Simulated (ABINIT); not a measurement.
# How the form of the self-energy moves the gap of KF (Carobbiite), part 2 of 2

Wanted: the gap of KF (Carobbiite) under several approximations, with cost.

ABINIT 10.8.3.22 (patched build); PBE and many-body steps on it, plane waves. Known limits of the many-body steps: not at the basis limit; coarse k mesh.

So far. Step 6 (G0W0, von der Linden-Horsch plasmon pole): Against G0W0 in ABINIT (4×4×4 mesh, 48 bands, screening to 122.5 eV, Godby-Needs plasmon pole), the gap moves by +0.187 eV. Step 7 (G0W0, Engel-Farid plasmon pole): Against G0W0 in ABINIT (4×4×4 mesh, 48 bands, screening to 122.5 eV, Godby-Needs plasmon pole), the gap moves by −0.017 eV.

## Step 8: One-shot SEX

This step: one-shot SEX on PBE, plane waves, norm-conserving pseudopotentials.

Contents of run.abi:

```
acell 3*1.0 Angstrom
rprim 
  -0.000000000000 2.671850000000 2.671850000000
  2.671850000000 -0.000000000000 2.671850000000
  2.671850000000 2.671850000000 0.000000000000
ntypat 2
znucl 19 9
natom 2
typat 1 2
xred 
  0.000000000000 0.000000000000 0.000000000000
  0.500000000000 0.500000000000 0.500000000000
pp_dirpath "pseudos"
pseudos "K.upf, F.upf"
ecut 36
ngkpt 4 4 4
nshiftk 1
shiftk 0 0 0
kptopt 1
chksymbreak 0
istwfk *1
occopt 1
irdwfk 1
optdriver 4
nband 48
gwcalctyp 6
ecutsigx 36
symsigma 1
nkptgw 1
kptgw 
  0.0000000000 0.0000000000 0.0000000000
bdgw 
  6 12
ecuteps 4.5
irdscr 1
indata_prefix "in"
outdata_prefix "out"
tmpdata_prefix "tmp"
```

On the command line:

```bash
abinit run.abi > log
```

Numbers of over 12 decimals in the logs are rounded to 6 here.

What it wrote:

```text
.Version 10.8.3.22 of ABINIT. v10.8.2 released Aug 2026.

 Symmetries : space group Fm -3 m (#225); Bravais cF (face-center cubic)
[... echo of the input left out ...]
== DATASET  1 ==================================================================
-   mpi_nproc: 1, omp_nthreads: -1 (-1 if OMP is not activated)

--- !DatasetInfo
iteration_state: {dtset: 1, }
dimensions: {natom: 2, nkpt: 8, mband: 48, nsppol: 1, nspinor: 1, nspden: 1, mpw: 2685, }
cutoff_energies: {ecut:  36.0, pawecutdg:  -1.0, }
[...]
10  10.825 -10.841  -4.968   1.790   1.000   0.000  -3.178   7.663  18.488
       11  10.825 -10.841  -4.968   1.790   1.000   0.000  -3.178   7.663  18.488
       12  10.825 -10.841  -4.968   1.790   1.000   0.000  -3.178   7.663  18.488

== END DATASET(S) ==============================================================
================================================================================

 -outvars: echo values of variables after computation  --------
           etotal      0.0000000000E+00
            nband          48
             nkpt           8
          spgroup         225
 [... the other variables as echoed above ...]

 Calculation completed.
```

Wall time 2.1 s (1 MPI rank of Arm Neoverse V2, shared host); peak memory 0.18 GiB.

Numbers from this step:

| Quantity | Value |
| --- | --- |
| quasiparticle gap on the points computed | 6.771 eV |
| starting gap on the mesh | 6.200 eV |
| k of the valence top | 0, 0, 0 |
| k of the conduction bottom | 0, 0, 0 |
| least direct quasiparticle gap on the computed points | 6.771 eV |

Against G0W0 in ABINIT (4×4×4 mesh, 48 bands, screening to 122.5 eV, Godby-Needs plasmon pole), the gap moves by −2.771 eV.

## Step 9: One-shot COHSEX

This step: one-shot COHSEX on PBE, plane waves, norm-conserving pseudopotentials.

run.abi: that of step 8 with these lines changed.

```diff
@@ -25,3 +25,3 @@
 nband 48
-gwcalctyp 6
+gwcalctyp 7
 ecutsigx 36
```

On the command line:

```bash
abinit run.abi > log
```

What it wrote:

```text
.Version 10.8.3.22 of ABINIT. v10.8.2 released Aug 2026.

 Symmetries : space group Fm -3 m (#225); Bravais cF (face-center cubic)
[... echo of the input left out ...]
== DATASET  1 ==================================================================
-   mpi_nproc: 1, omp_nthreads: -1 (-1 if OMP is not activated)

--- !DatasetInfo
iteration_state: {dtset: 1, }
dimensions: {natom: 2, nkpt: 8, mband: 48, nsppol: 1, nspinor: 1, nspden: 1, mpw: 2685, }
cutoff_energies: {ecut:  36.0, pawecutdg:  -1.0, }
[...]
10  10.825 -10.841  -4.968  -4.083   1.000   0.000  -9.051   1.790  12.615
       11  10.825 -10.841  -4.968  -4.083   1.000   0.000  -9.051   1.790  12.615
       12  10.825 -10.841  -4.968  -4.083   1.000   0.000  -9.051   1.790  12.615

== END DATASET(S) ==============================================================
================================================================================

 -outvars: echo values of variables after computation  --------
           etotal      0.0000000000E+00
            nband          48
             nkpt           8
          spgroup         225
 [... the other variables as echoed above ...]

 Calculation completed.
```

Elapsed: 2.2 s, on 1 MPI rank; peak memory 0.18 GiB.

Numbers from this step:

```
quasiparticle gap on the points computed              : 10.97 eV
starting gap on the mesh                              : 6.200 eV
k of the valence top                                  : 0, 0, 0
k of the conduction bottom                            : 0, 0, 0
least direct quasiparticle gap on the computed points : 10.97 eV
```

Against G0W0 in ABINIT (4×4×4 mesh, 48 bands, screening to 122.5 eV, Godby-Needs plasmon pole), the gap moves by +1.430 eV.

## Step 10: One-shot Hartree-Fock

This step: one-shot Hartree-Fock on PBE, plane waves, norm-conserving pseudopotentials.

run.abi: that of step 9 with these lines changed.

```diff
@@ -24,4 +24,4 @@
 optdriver 4
-nband 48
-gwcalctyp 7
+nband 12
+gwcalctyp 5
 ecutsigx 36
@@ -33,4 +33,4 @@
   6 12
-ecuteps 4.5
-irdscr 1
+ixc_sigma 40
+fftgw 31
 indata_prefix "in"
```

On the command line:

```bash
abinit run.abi > log
```

What it wrote:

```text
.Version 10.8.3.22 of ABINIT. v10.8.2 released Aug 2026.

 Symmetries : space group Fm -3 m (#225); Bravais cF (face-center cubic)
[... echo of the input left out ...]
== DATASET  1 ==================================================================
-   mpi_nproc: 1, omp_nthreads: -1 (-1 if OMP is not activated)

--- !DatasetInfo
iteration_state: {dtset: 1, }
dimensions: {natom: 2, nkpt: 8, mband: 12, nsppol: 1, nspinor: 1, nspden: 1, mpw: 2685, }
cutoff_energies: {ecut:  36.0, pawecutdg:  -1.0, }
[...]
10  10.825 -10.841  -4.968   0.000   1.000   0.000  -4.968   5.873  16.698
       11  10.825 -10.841  -4.968   0.000   1.000   0.000  -4.968   5.873  16.698
       12  10.825 -10.841  -4.968   0.000   1.000   0.000  -4.968   5.873  16.698

== END DATASET(S) ==============================================================
================================================================================

 -outvars: echo values of variables after computation  --------
           etotal      0.0000000000E+00
            nband          12
             nkpt           8
          spgroup         225
 [... the other variables as echoed above ...]

 Calculation completed.
```

The job ended after 2 s (1 MPI rank; peak memory 0.17 GiB).

This step gave:

| Quantity | Value |
| --- | --- |
| quasiparticle gap on the points computed | 17.76 eV |
| starting gap on the mesh | 6.200 eV |
| k of the valence top | 0, 0, 0 |
| k of the conduction bottom | 0, 0, 0 |
| least direct quasiparticle gap on the computed points | 17.76 eV |

Against G0W0 in ABINIT (4×4×4 mesh, 48 bands, screening to 122.5 eV, Godby-Needs plasmon pole), the gap moves by +8.218 eV.

## Step 11: Screening, 4×4×4 mesh, 48 bands, screening to 122.5 eV

This step: RPA screening on PBE, plane waves, norm-conserving pseudopotentials.

run.abi: that of step 10 with these lines changed.

```diff
@@ -23,14 +23,14 @@
 irdwfk 1
-optdriver 4
-nband 12
-gwcalctyp 5
-ecutsigx 36
-symsigma 1
-nkptgw 1
-kptgw 
-  0.0000000000 0.0000000000 0.0000000000
-bdgw 
-  6 12
-ixc_sigma 40
-fftgw 31
+optdriver 3
+nband 48
+ecuteps 4.5
+inclvkb 2
+awtr 1
+symchi 1
+gwcalctyp 2
+nfreqre 16
+freqremax 40 eV
+nfreqim 8
+spmeth 1
+nomegasf 120
 indata_prefix "in"
```

On the command line:

```bash
abinit run.abi > log
```

What it wrote:

```text
.Version 10.8.3.22 of ABINIT. v10.8.2 released Aug 2026.

 Symmetries : space group Fm -3 m (#225); Bravais cF (face-center cubic)
[... echo of the input left out ...]
== DATASET  1 ==================================================================
-   mpi_nproc: 1, omp_nthreads: -1 (-1 if OMP is not activated)

--- !DatasetInfo
iteration_state: {dtset: 1, }
dimensions: {natom: 2, nkpt: 8, mband: 48, nsppol: 1, nspinor: 1, nspden: 1, mpw: 2685, }
cutoff_energies: {ecut:  36.0, pawecutdg:  -1.0, }
electrons: {nelect:   1.60000000E+01, charge:   0.00000000E+00, occopt:   1.00000000E+00, tsmear:   1.00000000E-02, }

 SCREENING: Calculation of the susceptibility and dielectric matrices

 Based on a program developped by R.W. Godby, V. Olevano, G. Onida, and L. Reining.
 Incorporated in ABINIT by V. Olevano, G.-M. Rignanese, and M. Torrent.
.Using double precision arithmetic ; gwpc =  8

[... cell and pseudopotentials left out ...]
--------------------------------------------------------------------------------

 ==== K-mesh for the wavefunctions ====
 Number of points in the irreducible wedge :     8
[... list of points left out ...]
 Together with 48 symmetry operations and time-reversal symmetry
 yields    64 points in the full Brillouin Zone.

 ==== Q-mesh for the screening function ====
 Number of points in the irreducible wedge :     8
[... list of points left out ...]
 Together with 48 symmetry operations and time-reversal symmetry
 yields    64 points in the full Brillouin Zone.

 setmesh: FFT mesh size selected  =    25x   25x   25
          total number of points  =        15625

 vcoul_init : cutoff-mode = AUXILIARY_FUNCTION
 q-points for optical limit:   1
     1)      0.000010    0.000020    0.000030

- screening: taking advantage of time-reversal symmetry
- Maximum band index for partially occupied states nbvw = 8
- Remaining bands to be divided among processors   nbcw = 40
- Number of bands treated by each node ~40

 Number of electrons calculated from density =   16.0000; Expected =   16.0000
 average of density, n =  0.062152
 r_s =    1.5661
 omega_plasma =   24.0483 [eV]

 calculating chi0 at frequencies [eV] :
  1    0.000000E+00    0.000000E+00
  2    2.666667E+00    0.000000E+00
  3    5.333333E+00    0.000000E+00
[...]
23    0.000000E+00    6.124681E+01
 24    0.000000E+00    8.623617E+01

--------------------------------------------------------------------------------
  q-point number  1        q = ( 0.000000, 0.000000, 0.000000) [r.l.u.]
--------------------------------------------------------------------------------
[... chi0 elements left out ...]
  [... further frequencies ...]

 No. of calculated frequencies >  15, stop printing
 For q-point:  0.000010 0.000020 0.000030
  dielectric constant =   1.8943
  dielectric constant without local fields =   2.0942

  Average fulfillment of the sum rule on Im[epsilon] for q-point    1 :     47.00  [%]
[... wings left out ...]
  q-point number  2        q = ( 0.250000, 0.000000, 0.000000) [r.l.u.]
--------------------------------------------------------------------------------
[... chi0 elements left out ...]
  [... further frequencies ...]

 No. of calculated frequencies >  15, stop printing
  Average fulfillment of the sum rule on Im[epsilon] for q-point    2 :     61.72  [%]

 [... 6 further q-points ...]
```

Wall time 19 s (1 MPI rank); peak memory 0.21 GiB.

Numbers from this step:

| Item | Value |
| --- | --- |
| ε∞ with local fields, on this mesh, along the program's q direction | 1.894 |
| the same without local fields | 2.094 |
| plasma frequency | 24.05 eV |
| plane waves in the screening matrix | 113 |

## Step 12: G0W0, contour deformation

This step: G0W0 on PBE, plane waves, norm-conserving pseudopotentials.

run.abi: that of step 11 with these lines changed.

```diff
@@ -23,14 +23,14 @@
 irdwfk 1
-optdriver 3
+optdriver 4
 nband 48
+gwcalctyp 2
+ecutsigx 36
+symsigma 1
+nkptgw 1
+kptgw 
+  0.0000000000 0.0000000000 0.0000000000
+bdgw 
+  6 12
 ecuteps 4.5
-inclvkb 2
-awtr 1
-symchi 1
-gwcalctyp 2
-nfreqre 16
-freqremax 40 eV
-nfreqim 8
-spmeth 1
-nomegasf 120
+irdscr 1
 indata_prefix "in"
```

On the command line:

```bash
abinit run.abi > log
```

What it wrote:

```text
.Version 10.8.3.22 of ABINIT. v10.8.2 released Aug 2026.

 Symmetries : space group Fm -3 m (#225); Bravais cF (face-center cubic)
[... echo of the input left out ...]
== DATASET  1 ==================================================================
-   mpi_nproc: 1, omp_nthreads: -1 (-1 if OMP is not activated)

--- !DatasetInfo
iteration_state: {dtset: 1, }
dimensions: {natom: 2, nkpt: 8, mband: 48, nsppol: 1, nspinor: 1, nspden: 1, mpw: 2685, }
cutoff_energies: {ecut:  36.0, pawecutdg:  -1.0, }
[...]
7   0.131 -21.899 -29.492   4.921   0.788  -0.268 -24.006  -2.107  -1.976
[...]
12  10.825 -10.841  -4.968  -2.721   0.882  -0.134  -8.061   2.780  13.605
       12   0.000   0.000   0.000  -0.002   0.000   0.000  -0.002  -0.002  -0.002

== END DATASET(S) ==============================================================
================================================================================

 -outvars: echo values of variables after computation  --------
           etotal      0.0000000000E+00
            nband          48
             nkpt           8
          spgroup         225
 [... the other variables as echoed above ...]

 Calculation completed.
```

Elapsed: 3.4 s, on 1 MPI rank; peak memory 0.22 GiB.

This step gave:

* G0W0 gap on the points computed: 9.473 eV
* starting gap on the mesh: 6.200 eV
* k of the valence top: 0, 0, 0
* k of the conduction bottom: 0, 0, 0
* least direct G0W0 gap on the computed points: 9.473 eV

Against G0W0 in ABINIT (4×4×4 mesh, 48 bands, screening to 122.5 eV, Godby-Needs plasmon pole), the gap moves by −0.069 eV.

## Step 13: Screening, 4×4×4 mesh, 48 bands, screening to 122.5 eV

This step: RPA screening on PBE, plane waves, norm-conserving pseudopotentials.

run.abi: that of step 12 with these lines changed.

```diff
@@ -23,14 +23,11 @@
 irdwfk 1
-optdriver 4
+optdriver 3
 nband 48
-gwcalctyp 2
-ecutsigx 36
-symsigma 1
-nkptgw 1
-kptgw 
-  0.0000000000 0.0000000000 0.0000000000
-bdgw 
-  6 12
 ecuteps 4.5
-irdscr 1
+inclvkb 2
+awtr 1
+symchi 1
+gwcalctyp 1
+nfreqre 0
+nfreqim 16
 indata_prefix "in"
```

On the command line:

```bash
abinit run.abi > log
```

What it wrote:

```text
.Version 10.8.3.22 of ABINIT. v10.8.2 released Aug 2026.

 Symmetries : space group Fm -3 m (#225); Bravais cF (face-center cubic)
[... echo of the input left out ...]
== DATASET  1 ==================================================================
-   mpi_nproc: 1, omp_nthreads: -1 (-1 if OMP is not activated)

--- !DatasetInfo
iteration_state: {dtset: 1, }
dimensions: {natom: 2, nkpt: 8, mband: 48, nsppol: 1, nspinor: 1, nspden: 1, mpw: 2685, }
cutoff_energies: {ecut:  36.0, pawecutdg:  -1.0, }
[...]
No. of calculated frequencies >  15, stop printing
 For q-point:  0.000010 0.000020 0.000030
  dielectric constant =   1.8936
  dielectric constant without local fields =   2.0933

  Average fulfillment of the sum rule on Im[epsilon] for q-point    1 :     47.00  [%]
[... wings left out ...]
  q-point number  2        q = ( 0.250000, 0.000000, 0.000000) [r.l.u.]
--------------------------------------------------------------------------------
[... chi0 elements left out ...]
  [... further frequencies ...]

 No. of calculated frequencies >  15, stop printing
  Average fulfillment of the sum rule on Im[epsilon] for q-point    2 :     61.72  [%]

 [... 6 further q-points ...]
```

Elapsed: 29 s, on 1 MPI rank; peak memory 0.18 GiB.

This step gave:

| Item | Value |
| --- | --- |
| ε∞ with local fields, on this mesh, along the program's q direction | 1.894 |
| the same without local fields | 2.093 |
| plasma frequency | 24.05 eV |
| plane waves in the screening matrix | 113 |

## Step 14: G0W0, analytic continuation

This step: G0W0 on PBE, plane waves, norm-conserving pseudopotentials.

run.abi: that of step 13 with these lines changed.

```diff
@@ -23,11 +23,16 @@
 irdwfk 1
-optdriver 3
+optdriver 4
 nband 48
+gwcalctyp 1
+ecutsigx 36
+symsigma 1
+nkptgw 1
+kptgw 
+  0.0000000000 0.0000000000 0.0000000000
+bdgw 
+  6 12
 ecuteps 4.5
-inclvkb 2
-awtr 1
-symchi 1
-gwcalctyp 1
-nfreqre 0
-nfreqim 16
+irdscr 1
+nomegasi 12
+omegasimax 25 eV
 indata_prefix "in"
```

On the command line:

```bash
abinit run.abi > log
```

What it wrote:

```text
.Version 10.8.3.22 of ABINIT. v10.8.2 released Aug 2026.

 Symmetries : space group Fm -3 m (#225); Bravais cF (face-center cubic)
[... echo of the input left out ...]
== DATASET  1 ==================================================================
-   mpi_nproc: 1, omp_nthreads: -1 (-1 if OMP is not activated)

--- !DatasetInfo
iteration_state: {dtset: 1, }
dimensions: {natom: 2, nkpt: 8, mband: 48, nsppol: 1, nspinor: 1, nspden: 1, mpw: 2685, }
cutoff_energies: {ecut:  36.0, pawecutdg:  -1.0, }
[...]
7  -3.100 -21.899 -29.492   4.929   0.785  -0.274 -23.934  -2.035  -5.135
[...]
12   7.594 -10.841  -4.968  -2.711   0.889  -0.124  -8.064   2.777  10.372
       12   0.000   0.000   0.000  -0.010  -0.003  -0.004  -0.022  -0.022  -0.022

== END DATASET(S) ==============================================================
================================================================================

 -outvars: echo values of variables after computation  --------
           etotal      0.0000000000E+00
            nband          48
             nkpt           8
          spgroup         225
 [... the other variables as echoed above ...]

 Calculation completed.
```

Elapsed: 3.5 s, on 1 MPI rank; peak memory 0.21 GiB.

Numbers from this step:

```yaml
g0w0_gap_on_the_points_computed: 9.387 eV
starting_gap_on_the_mesh: 6.200 eV
k_of_the_valence_top: 0, 0, 0
k_of_the_conduction_bottom: 0, 0, 0
least_direct_g0w0_gap_on_the_computed_points: 9.387 eV
```

Against G0W0 in ABINIT (4×4×4 mesh, 48 bands, screening to 122.5 eV, Godby-Needs plasmon pole), the gap moves by −0.155 eV.

## Step 15: Side by side

Times are wall times on 1 MPI rank of Arm Neoverse V2, shared host, good to a factor of about two. A run's time includes the screening step that it read.

```
                                     run   mesh  bands  screening cutoff (eV)  DFT gap (eV)  gap on the mesh (eV)  direct (eV)  ε∞ used  time
          G0W0, Godby-Needs plasmon pole  4×4×4     48                  122.5         6.200                 9.542        9.542     1.89  17 s
      G0W0, Hybertsen-Louie plasmon pole  4×4×4     48                  122.5         6.200                10.105       10.105     1.89  17 s
G0W0, von der Linden-Horsch plasmon pole  4×4×4     48                  122.5         6.200                 9.729        9.729     1.89  16 s
          G0W0, Engel-Farid plasmon pole  4×4×4     48                  122.5         6.200                 9.525        9.525     1.89  16 s
                            one-shot SEX  4×4×4     48                  122.5         6.200                 6.771        6.771     1.89  16 s
                         one-shot COHSEX  4×4×4     48                  122.5         6.200                10.972       10.972     1.89  16 s
                   one-shot Hartree-Fock  4×4×4      -                      -         6.200                17.760       17.760        -   2 s
               G0W0, contour deformation  4×4×4     48                  122.5         6.200                 9.473        9.473     1.89  22 s
             G0W0, analytic continuation  4×4×4     48                  122.5         6.200                 9.387        9.387     1.89  33 s
```

## Step 16: Outcome

```
G0W0, Godby-Needs plasmon pole           : 9.542 eV
G0W0, Hybertsen-Louie plasmon pole       : 10.105 eV
G0W0, von der Linden-Horsch plasmon pole : 9.729 eV
G0W0, Engel-Farid plasmon pole           : 9.525 eV
one-shot SEX                             : 6.771 eV
one-shot COHSEX                          : 10.972 eV
one-shot Hartree-Fock                    : 17.760 eV
G0W0, contour deformation                : 9.473 eV
G0W0, analytic continuation              : 9.387 eV
known limits                             : not at the basis limit; coarse k mesh
```

What this shows: G0W0, Hybertsen-Louie plasmon pole: +0.563 eV against G0W0, Godby-Needs plasmon pole. G0W0, von der Linden-Horsch plasmon pole: +0.187 eV against G0W0, Godby-Needs plasmon pole. G0W0, Engel-Farid plasmon pole: −0.017 eV against G0W0, Godby-Needs plasmon pole. One-shot SEX: −2.771 eV against G0W0, Godby-Needs plasmon pole. One-shot COHSEX: +1.430 eV against G0W0, Godby-Needs plasmon pole. One-shot Hartree-Fock: +8.218 eV against G0W0, Godby-Needs plasmon pole. G0W0, contour deformation: −0.069 eV against G0W0, Godby-Needs plasmon pole. G0W0, analytic continuation: −0.155 eV against G0W0, Godby-Needs plasmon pole. Bare exchange alone opens the gap to 17.76 eV; against G0W0, correlation takes back 8.22 eV. Static COHSEX lies above G0W0: it lacks the factor Z and overstates the Coulomb hole of the filled states. Bands and cutoff are finite, so the gap is not at the basis limit. The miss can reach some tenths of an eV and take either sign; the mesh is an error of its own. In the G0W0 runs levels were corrected at 1 k point alone, so a gap called «on the mesh» is the least over those, and an edge elsewhere would be missed. The 4×4×4 mesh is coarse for this cell, which bears on the long-range parts of exchange and screening.

[Paths, hosts, dates, memory and timing lines, banners, echoed tables and standing remarks are left out of the program output.]

[Logs are printed without paths, hosts, clocks, repeated set-up lines and the standing remarks that a program may print on its own settings, such as how far it seeks lower states.]

[Runs of the session that timed out or met a known fault of the program may be left out.]

[Hosts, paths, dates, database ids (printed as entryN), source tags and the programs' standing remarks are cut or masked in the printed files.]

[G0W0 gaps are taken among the corrected bands and points alone; a level outside them can change the order at an edge.]

[Where the unnamed code stands beside ABINIT at settings called matched, ABINIT's density can come from a denser mesh and the files from another edition; pairs whose starting gaps differed by over 0.03 eV were left out, so agreement reads better than it is.]
